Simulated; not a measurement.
## SeF4 (P2_12_12_1) as a reference phase

Wanted: SeF4 (P2_12_12_1) at rest, in the settings of the defect cells.

Calculated with an electronic-structure code; plane-wave PAW DFT, r2SCAN; relaxation of a reference phase for chemical potentials; PAW set soft_1.

## 1. The structure

Symmetry: P2_12_12_1, No. 19, orthorhombic system. Conventional cell: a = 4.992 Å, b = 5.559 Å, c = 11.081 Å, α = 90.00°, β = 90.00°, γ = 90.00°. Nearest to Se lie 4 F at 1.71 to 1.85 Å. F has 1 Se at 1.85 Å nearest. Nearest to F lie 1 Se at 1.71 Å. Nearest to F lie 1 Se at 1.84 Å. Farther neighbours and most contacts between anions are not listed.

## 2. Reference phase

Lattice and positions are set free, within the symmetry that the program keeps.

Input file r2scan/input.yaml:

```yaml
crystal:
  lattice:
    - [4.9915236, 0.0, 0.0]
    - [0.0, 5.5593035, 0.0]
    - [0.0, 0.0, 11.0814594]
  atoms:
    - { symbol: Se, position: [0.34855618, 0.89718643, 0.12281869] }
    - { symbol: Se, position: [0.84855618, 0.60281357, 0.87718131] }
    - { symbol: Se, position: [0.65144382, 0.39718643, 0.37718131] }
    - { symbol: Se, position: [0.15144382, 0.10281357, 0.62281869] }
    - { symbol: F, position: [0.17091604, 0.64092282, 0.05311692] }
    - { symbol: F, position: [0.67091604, 0.85907718, 0.94688308] }
    - { symbol: F, position: [0.82908396, 0.14092282, 0.44688308] }
    - { symbol: F, position: [0.32908396, 0.35907718, 0.55311692] }
    - { symbol: F, position: [0.29382105, 0.92644979, 0.51394637] }
    - { symbol: F, position: [0.79382105, 0.57355021, 0.48605363] }
    - { symbol: F, position: [0.70617895, 0.42644979, 0.98605363] }
    - { symbol: F, position: [0.20617895, 0.07355021, 0.01394637] }
    - { symbol: F, position: [0.4185712, 0.08058089, 0.71891067] }
    - { symbol: F, position: [0.9185712, 0.41941911, 0.28108933] }
    - { symbol: F, position: [0.5814288, 0.58058089, 0.78108933] }
    - { symbol: F, position: [0.0814288, 0.91941911, 0.21891067] }
    - { symbol: F, position: [0.02527632, 0.8220967, 0.69046372] }
    - { symbol: F, position: [0.52527632, 0.6779033, 0.30953628] }
    - { symbol: F, position: [0.97472368, 0.3220967, 0.80953628] }
    - { symbol: F, position: [0.47472368, 0.1779033, 0.19046372] }
basis:
  ecutwfc: 500
  xc_grid: 2
hamiltonian:
  xc: r2scan
  pseudopotentials: { kind: paw, paw: { folder: soft_1 } }
kpoints:
  mp_grid: { grid: [6, 5, 3] }
scf:
  occupations: { method: fermi_dirac, width: 0.01 }
  max_iter: 150
output:
  forces: true
  stress: true
relax:
  f_tol: 0.01
  max_steps: 60
  cell: {}
checkpoint:
  write: "../r2scan.run"
  compress: false
  write_wavefunctions: false
  write_every: 100000
```

Started as:

```bash
$ dft run input.yaml --threads 4 --pin off --max-ram 6594MiB --backend cpu --events-out ev --progress --plain --runs-dir out
```

Numbers of over 12 decimals in the logs are rounded to 6 here.

The log of the run:

```text
[... repeated set-up lines and file paths are left out, and long positions are rounded to six places ...]
Engine: dft, aarch64-unknown-linux-gnu
Pseudopotentials: kind: paw
Pseudopotential: Se, paw, valence charge 16, recommended cutoff 500 eV (meta_gga), soft_1/Se.paw
Pseudopotential: F, paw, valence charge 7, recommended cutoff 500 eV (meta_gga), soft_1/F.paw
Functional definition: r2SCAN
  parameter k0 = 0.174
  parameter k1 = 0.065
  parameter a1 = 4.9479
  exchange = r2scan_x(k0 = k0, k1 = k1, a1 = a1)
  correlation = r2scan_c
Crystal: 20 atoms, lattice volume = 307.504 Å³
Basis set: ecut = 500 eV, 7815 PW (Γ), exchange–correlation on 80×90×162 points (8 copies of the dense FFT grid, shifted against one another)
Bands: 108, of which v1, the nominal top of the filled ones, is band 88 counted from 1 (87 counted from 0)
Symmetry: 4 space group operations
Space group: P212121 (ITA 19), of the structure as read, at distance tolerance 6.7e-5 Å
k-points: 24 of 90 (time reversal used)
Non-local potential: Se, projectors of the file, l = 0: 2, l = 1: 2, l = 2: 3, l = 3: 1
Non-local potential: F, projectors of the file, l = 0: 2, l = 1: 2, l = 2: 1
PAW form: soft (Blöchl's): semilocal exchange-correlation on the pseudo side does not see the compensation charge
PAW frozen core: Se, regenerated for the run's functional (the file was generated under x = pbe(κ = 0.804, μ = 0.219515), c = pbe(β = 0.066725))
PAW frozen core: F, regenerated for the run's functional (the file was generated under x = pbe(κ = 0.804, μ = 0.219515), c = pbe(β = 0.066725))
PAW one-centre angular grid: Se, 590 points (default); XC on 160 Gauss nodes
PAW one-centre angular grid: F, 302 points (default); XC on 160 Gauss nodes
Initial density: superposition of atomic densities (chi_scale 0.1, normalization cell, long waves kept (reshape's long-wave potential 0.22 eV rms))
Initial wavefunctions: pseudopotential atomic-orbital guess
Functional: x = r2scan, c = r2scan; τ floored in thin density (d = 2e-4 eV/Å³)
SCF iter   1: F=—  HF=-34858.657149 eV  |F-HF|=—  |Δ(HF+E_count)|=         —  Δρ=7.19e-2  dr2=6.66e0  dr2_τ=7.48e-1  ethr=3.10e-3  ⟨swp⟩=6.0  Hψ=9793  notcnv=0  defer=4
preconditioner: auto → Resta (q_TF=auto, 2.486 Å⁻¹)  ε∞=3.0  [insulator: Δε(μ)=5.023 eV  Ē_g=17.456 eV  σ=0.010 eV  W_gap=1.00  n_scr=70 (ndim 8)  ℏωp=24.7 eV  f_vac=0.261  D(μ)=0.00/eV (n_scr^D=0)  ε∞_Penn≈3.0]
SCF iter   2: F=—  HF=-34858.177732 eV  |F-HF|=—  |Δ(HF+E_count)|=   4.79e-1  Δρ=3.65e-2  dr2=1.63e0  dr2_τ=1.31e-1  ethr=3.10e-3  ⟨swp⟩=3.0  Hψ=5024  notcnv=0  defer=384
SCF iter   3: F=—  HF=-34858.292624 eV  |F-HF|=—  |Δ(HF+E_count)|=   1.15e-1  Δρ=1.38e-2  dr2=3.55e-1  dr2_τ=3.10e-2  ethr=9.26e-4  ⟨swp⟩=2.0  Hψ=3936  notcnv=0  defer=240
automatic band count: iteration 3 solves 102 bands in place of 108: the levels show a gap, and the empty bands left out lie too high to hold charge; the band table lists the bands solved (type scf.n_extra_bands for more)
SCF iter   4: F=—  HF=-34858.243394 eV  |F-HF|=—  |Δ(HF+E_count)|=   4.92e-2  Δρ=2.54e-3  dr2=1.01e-2  dr2_τ=1.03e-3  ethr=2.02e-4  ⟨swp⟩=2.8  Hψ=3979  notcnv=0  defer=240
SCF iter   5: F=—  HF=-34858.253392 eV  |F-HF|=—  |Δ(HF+E_count)|=   1.00e-2  Δρ=7.52e-4  dr2=7.60e-4  dr2_τ=9.44e-5  ethr=5.74e-6  ⟨swp⟩=3.2  Hψ=4571  notcnv=0  defer=240
SCF iter   6: F=—  HF=-34858.253558 eV  |F-HF|=—  |Δ(HF+E_count)|=   1.66e-4  Δρ=2.23e-4  dr2=1.06e-4  dr2_τ=9.62e-6  ethr=4.32e-7  ⟨swp⟩=2.0  Hψ=4096  notcnv=0  defer=240
SCF iter   7: F=—  HF=-34858.253594 eV  |F-HF|=—  |Δ(HF+E_count)|=   3.61e-5  Δρ=7.17e-5  dr2=1.30e-5  dr2_τ=9.40e-7  ethr=6.01e-8  ⟨swp⟩=2.0  Hψ=3840  notcnv=0  defer=240
SCF iter   8: F=—  HF=-34858.253693 eV  |F-HF|=—  |Δ(HF+E_count)|=   9.86e-5  Δρ=2.45e-5  dr2=1.59e-6  dr2_τ=1.10e-7  ethr=7.38e-9  ⟨swp⟩=2.0  Hψ=4320  notcnv=0  defer=240
SCF iter   9: F=—  HF=-34858.253694 eV  |F-HF|=—  |Δ(HF+E_count)|=   1.23e-6  Δρ=1.12e-5  dr2=3.02e-7  dr2_τ=1.91e-8  ethr=9.06e-10  ⟨swp⟩=2.0  Hψ=4320  notcnv=0  defer=240
SCF iter  10: F=-34858.253694 eV  HF=-34858.253694 eV  |F-HF|=1.00e-8  |Δ(HF+E_count)|=   1.27e-7  Δρ=5.57e-6  dr2=7.65e-8  dr2_τ=4.47e-9  ethr=5.68e-11  ⟨swp⟩=4.0  Hψ=7921  notcnv=0
SCF 1 converged in 10 iterations: F = -34858.253694 eV  dr2 = 7.65e-8
  greatest PAW one-centre occupation: 1.000 electrons in one spin orbital (limit 2), on the Se atom at site 2 (counted from 0), in its partial waves of l = 2
relax step   1: F+E_penalty+E_count = -34858.25369397 eV  Δ(F+E_penalty+E_count) = +0.000e0 eV  max|allowed force component| = 3.842e-1 eV/Å  Δτ_max = 0.0000 Å  P = -0.315 GPa  Ω = 307.504 Å³  (10 SCF iters, dr2 threshold 1.00e-7 eV, accepted)
[... the SCF cycles and remarks between the steps are left out from here to the last step ...]
relax step   2: F+E_penalty+E_count = -34858.27328875 eV  Δ(F+E_penalty+E_count) = -1.959e-2 eV  max|allowed force component| = 2.509e-1 eV/Å  Δτ_max = 0.0273 Å  P = -0.325 GPa  Ω = 314.738 Å³  energy of the carried Pulay correction = -6.666e-3 eV  (6 SCF iters, dr2 threshold 2.00e-6 eV, accepted)
relax step   3: F+E_penalty+E_count = -34858.27905623 eV  Δ(F+E_penalty+E_count) = -5.767e-3 eV  max|allowed force component| = 7.313e-2 eV/Å  Δτ_max = 0.0364 Å  P = +0.223 GPa  Ω = 321.689 Å³  energy of the carried Pulay correction = -1.284e-2 eV  (7 SCF iters, dr2 threshold 2.00e-6 eV, accepted)
relax step   4: F+E_penalty+E_count = -34858.27862915 eV  Δ(F+E_penalty+E_count) = +4.271e-4 eV  max|allowed force component| = 1.651e-2 eV/Å  Δτ_max = 0.0088 Å  P = -0.063 GPa  Ω = 323.424 Å³  energy of the carried Pulay correction = -1.434e-2 eV  (6 SCF iters, dr2 threshold 3.34e-7 eV, accepted)
relax step   5: F+E_penalty+E_count = -34858.27922636 eV  Δ(F+E_penalty+E_count) = -5.972e-4 eV  max|allowed force component| = 8.567e-3 eV/Å  Δτ_max = 0.0052 Å  P = -0.034 GPa  Ω = 323.059 Å³  energy of the carried Pulay correction = -1.403e-2 eV  (6 SCF iters, dr2 threshold 3.43e-8 eV, accepted)
relax step   6: F+E_penalty+E_count = -34858.28041963 eV  Δ(F+E_penalty+E_count) = -1.193e-3 eV  max|allowed force component| = 6.775e-3 eV/Å  Δτ_max = 0.0120 Å  P = +0.016 GPa  Ω = 322.120 Å³  energy of the carried Pulay correction = -1.321e-2 eV  (8 SCF iters, dr2 threshold 9.58e-9 eV, accepted)
relax step   7: F+E_penalty+E_count = -34858.28094046 eV  Δ(F+E_penalty+E_count) = -5.208e-4 eV  max|allowed force component| = 1.325e-2 eV/Å  Δτ_max = 0.0105 Å  P = +0.024 GPa  Ω = 321.632 Å³  energy of the carried Pulay correction = -1.279e-2 eV  (10 SCF iters, accepted)
relax step   8: F+E_penalty+E_count = -34858.28129589 eV  Δ(F+E_penalty+E_count) = -3.554e-4 eV  max|allowed force component| = 7.941e-3 eV/Å  Δτ_max = 0.0045 Å  P = +0.014 GPa  Ω = 321.360 Å³  energy of the carried Pulay correction = -1.255e-2 eV  (7 SCF iters, dr2 threshold 1.10e-8 eV, accepted)
Basis set: ecut = 500 eV, 8151 PW (Γ), exchange–correlation on 80×90×180 points (8 copies of the dense FFT grid, shifted against one another)
Initial wavefunctions: pseudopotential atomic-orbital guess (no wavefunctions were taken with the density)
iter 1 solved again at ethr=3.92e-8 eV; its pass at ethr=3.10e-3 eV (dr2=6.89e-5 eV) is discarded
SCF iter   1: F=—  HF=-34858.292292 eV  |F-HF|=—  |Δ(HF+E_count)|=         —  Δρ=2.60e-4  dr2=1.56e-5  dr2_τ=4.78e-5  ethr=3.92e-8  ⟨swp⟩=4.1  Hψ=19283  notcnv=0
SCF iter   2: F=—  HF=-34858.293593 eV  |F-HF|=—  |Δ(HF+E_count)|=   1.30e-3  Δρ=1.31e-4  dr2=4.20e-6  dr2_τ=2.07e-5  ethr=8.86e-9  ⟨swp⟩=2.0  Hψ=4704  notcnv=0
SCF iter   3: F=—  HF=-34858.293366 eV  |F-HF|=—  |Δ(HF+E_count)|=   2.27e-4  Δρ=2.02e-5  dr2=4.37e-7  dr2_τ=2.12e-7  ethr=2.38e-9  ⟨swp⟩=2.0  Hψ=4703  notcnv=0
SCF iter   4: F=—  HF=-34858.293366 eV  |F-HF|=—  |Δ(HF+E_count)|=   5.08e-7  Δρ=2.37e-6  dr2=5.95e-9  dr2_τ=2.44e-9  ethr=2.48e-10  ⟨swp⟩=2.0  Hψ=4128  notcnv=0
SCF iter   5: F=—  HF=-34858.293366 eV  |F-HF|=—  |Δ(HF+E_count)|=   4.42e-9  Δρ=7.84e-7  dr2=1.13e-9  dr2_τ=2.51e-10  ethr=3.38e-12  ⟨swp⟩=2.0  Hψ=4704  notcnv=0
SCF iter   6: F=-34858.293366 eV  HF=-34858.293366 eV  |F-HF|=9.46e-11  |Δ(HF+E_count)|=  9.90e-10  Δρ=1.83e-7  dr2=6.02e-11  dr2_τ=1.01e-11  ethr=1.00e-12  ⟨swp⟩=2.0  Hψ=9504  notcnv=0
SCF 9 converged in 6 iterations: F = -34858.293366 eV  dr2 = 6.02e-11
relax step   9: F+E_penalty+E_count = -34858.29336554 eV  Δ(F+E_penalty+E_count) = -1.207e-2 eV  max|allowed force component| = 8.815e-3 eV/Å  Δτ_max = 0.0000 Å  P = -0.012 GPa  Ω = 321.360 Å³  stress off target by 2.02e-2 GPa  SCF on the basis re-selected at this cell (its energy is not comparable with the rows above)  (6 SCF iters)
basis re-selected at this cell: Δ(F+E_penalty+E_count) = -1.207e-2 eV, ΔP = -0.026 GPa vs the last step (what re-selecting the basis moved, of the pressure what is left beyond the Pulay correction that the steps carried, after the strain that the cell walked [...]
SCF converged after 6 iterations
Free energy (F): -34858.293366 eV
Harris-Foulkes:  -34858.293366 eV  (|F-HF|=9.46e-11)
Internal energy: -34858.293366 eV  (E = F + TS)
E sigma→0 (E₀):  -34858.293366 eV
Fermi energy:    2.422124 eV
--- Per-component energies (eV) ---
  E_band       = -3206.308448
  E_kinetic    = 3603.333798
  E_local      = -25385.080334  (includes V_loc(G=0)·N_el)
  E_nonlocal   = -17.655266
  E_hartree    = 11314.856353
  E_xc         = -1531.032365
  E_vxc        = -2170.627111  (∫ρ·V_xc dr)
  E_paw        = -11885.999893  (= ΣΔE_a)
  E_vpaw       = -2022.887140  (= ΣTr[D̂ρ^β])
  E_aug_tail   = 0.004475  (compensation charges beyond the density's cutoff)
  E_vtau       = 156.890448  (kinetic-family band-sum trace: ∫τ·v_τ [+ j·A + Jᵃ·Aᵃ] dr)
  E_ewald      = -10949.158827
  E_core_change = -7.561307  (= ΣΔE_core)
  E_smearing   = -0.000000  (= −TS)
  E_closure    = -0.000000  (closes the sum)
  Σ components = -34858.293366   (vs F -34858.293366, Δ=0.00e0)
--- Forces (eV/Å), atoms counted from 1 ---
  atom   1  Se    -0.00011285     0.00881461     0.00115079
  atom   2  Se    -0.00011285    -0.00881461    -0.00115079
  atom   3  Se     0.00011285     0.00881461    -0.00115079
  atom   4  Se     0.00011285    -0.00881461     0.00115079
  atom   5  F     -0.00240842    -0.00669145    -0.00337198
  atom   6  F     -0.00240842     0.00669145     0.00337198
  atom   7  F      0.00240842    -0.00669145     0.00337198
  atom   8  F      0.00240842     0.00669145    -0.00337198
  atom   9  F     -0.00133956     0.00145146     0.00384606
  atom  10  F     -0.00133956    -0.00145146    -0.00384606
  atom  11  F      0.00133956     0.00145146    -0.00384606
  atom  12  F      0.00133956    -0.00145146     0.00384606
  atom  13  F     -0.00072104     0.00018139    -0.00263174
  atom  14  F     -0.00072104    -0.00018139     0.00263174
  atom  15  F      0.00072104     0.00018139     0.00263174
  atom  16  F      0.00072104    -0.00018139    -0.00263174
  atom  17  F      0.00051646     0.00216934    -0.00239896
  atom  18  F      0.00051646    -0.00216934     0.00239896
  atom  19  F     -0.00051646     0.00216934     0.00239896
  atom  20  F     -0.00051646    -0.00216934    -0.00239896
  max |Σ_I F_I| component: 4.34e-19 eV/Å
--- Stress (GPa, compression-positive) ---
       -0.014249       0.000000       0.000000
        0.000000      -0.000008       0.000000
        0.000000       0.000000      -0.020247
  P = ⅓ Tr σ = -0.0115 GPa (-0.115 kbar)
--- Relaxed structure (8 steps of the walk, 8 accepted, 1 SCFs on fresh bases) ---
  F+E_penalty+E_count = -34858.29336554 eV   max|allowed force component| = 8.815e-3 eV/Å   (the final SCF, on the basis selected at the relaxed cell)
  cell:  # Å, volume = 321.3605 Å³
    - [5.073634, 0.0, 0.0]
    - [0.0, 5.551547, 0.0]
    - [0.0, 0.0, 11.409307]
  atoms:
    - { symbol: Se, position: [0.347774, 0.901998, 0.123092] }
    - { symbol: Se, position: [0.847774, 0.598002, 0.876908] }
    - { symbol: Se, position: [0.652226, 0.401998, 0.376908] }
    - { symbol: Se, position: [0.152226, 0.098002, 0.623092] }
    - { symbol: F, position: [0.168081, 0.652240, 0.053987] }
    - { symbol: F, position: [0.668081, 0.847760, 0.946013] }
    - { symbol: F, position: [0.831919, 0.152240, 0.446013] }
    - { symbol: F, position: [0.331919, 0.347760, 0.553987] }
    - { symbol: F, position: [0.283996, 0.917509, 0.518102] }
    - { symbol: F, position: [0.783996, 0.582491, 0.481898] }
    - { symbol: F, position: [0.716004, 0.417509, 0.981898] }
    - { symbol: F, position: [0.216004, 0.082491, 0.018102] }
    - { symbol: F, position: [0.411869, 0.075194, 0.716610] }
    - { symbol: F, position: [0.911869, 0.424806, 0.283390] }
    - { symbol: F, position: [0.588131, 0.575194, 0.783390] }
    - { symbol: F, position: [0.088131, 0.924806, 0.216610] }
    - { symbol: F, position: [0.024649, 0.820920, 0.690844] }
    - { symbol: F, position: [0.524649, 0.679080, 0.309156] }
    - { symbol: F, position: [0.975351, 0.320920, 0.809156] }
    - { symbol: F, position: [0.475351, 0.179080, 0.190844] }
```

Elapsed: 6.2 min, on 4 threads of Arm Neoverse V1, shared host; peak memory 1.6 GiB; 24 min of CPU time.

Relaxation path:

```tsv
step	energy less that of the first step (eV)	largest force component (eV/Å)	pressure (GPa)	volume (Å³)
1	0.0000	0.3842	-0.31	307.50
2	-0.0196	0.2509	-0.33	314.74
3	-0.0254	0.0731	0.22	321.69
4	-0.0249	0.0165	-0.06	323.42
5	-0.0255	0.0086	-0.03	323.06
6	-0.0267	0.0068	0.02	322.12
7	-0.0272	0.0132	0.02	321.63
8	-0.0276	0.0079	0.01	321.36
9*	-0.0397	0.0088	-0.01	321.36
```

Relaxation steps marked * repeat the geometry before them on a plane-wave basis chosen anew for their cell, so energy and pressure can jump there.

The run keeps the 4 symmetry operations that it works with, so distortions that break them were not tested.

```tsv
conventional cell, symmetrised	before	after	change
a (Å)	4.992	5.074	+1.6 %
b (Å)	5.559	5.552	-0.1 %
c (Å)	11.081	11.409	+3.0 %
volume (Å³/atom)	15.38	16.07	+4.5 %
```

The atoms that moved most (Å, as changes of fractional coordinates times the final cell):

```tsv
atom	dx	dy	dz	length
F12	0.050	0.050	0.047	0.085
F9	-0.050	-0.050	0.047	0.085
F10	-0.050	0.050	-0.047	0.085
F11	0.050	-0.050	-0.047	0.085
F6	-0.014	-0.063	-0.010	0.065
F5	-0.014	0.063	0.010	0.065
F7	0.014	0.063	-0.010	0.065
F8	0.014	-0.063	0.010	0.065
```

The relaxed structure:

```
Se F
1.0
     5.07363    0.00000    0.00000
     0.00000    5.55155    0.00000
     0.00000    0.00000   11.40931
Se F
4 16
Direct
  0.34777 0.90200 0.12309
  0.84777 0.59800 0.87691
  0.65223 0.40200 0.37691
  0.15223 0.09800 0.62309
  0.16808 0.65224 0.05399
  0.66808 0.84776 0.94601
  0.83192 0.15224 0.44601
  0.33192 0.34776 0.55399
  0.28400 0.91751 0.51810
  0.78400 0.58249 0.48190
  0.71600 0.41751 0.98190
  0.21600 0.08249 0.01810
  0.41187 0.07519 0.71661
  0.91187 0.42481 0.28339
  0.58813 0.57519 0.78339
  0.08813 0.92481 0.21661
  0.02465 0.82092 0.69084
  0.52465 0.67908 0.30916
  0.97535 0.32092 0.80916
  0.47535 0.17908 0.19084
```

This step gave:

```
energy per atom on the program's zero : -1742.9147 eV
```

The relaxation ends with a largest force component of 0.0088 eV/Å and a pressure of -0.01 GPa.

## 3. Outcome

| Property | Result |
| --- | --- |
| formation energy from Se (trigonal (grey) selenium) and F (F2 molecule) | -1.797 eV/atom |
| volume per atom, start and end | 15.38 and 16.07 Å³ |
| cell vectors at the end, lengths | 5.074, 5.552, 11.409 Å |

**Reading.** The cell grew by 4.5 % in volume. From the first step to the last the energy fell by 0.040 eV, across changes of basis, and the largest move was 0.08 Å (F12 and 3 other atoms alike). The energy per atom is on the program's own zero and has a meaning only in differences between runs alike.

[Logs are printed without paths, hosts, clocks, repeated set-up lines and the standing remarks that a program may print on its own settings, such as how far it seeks lower states.]

[Elemental Th, Pa, Ac and Ra were run at their measured lattice, without relaxation.]

[Hosts, paths, dates, database ids (printed as entryN), source tags and the programs' standing remarks are cut or masked in the printed files.]
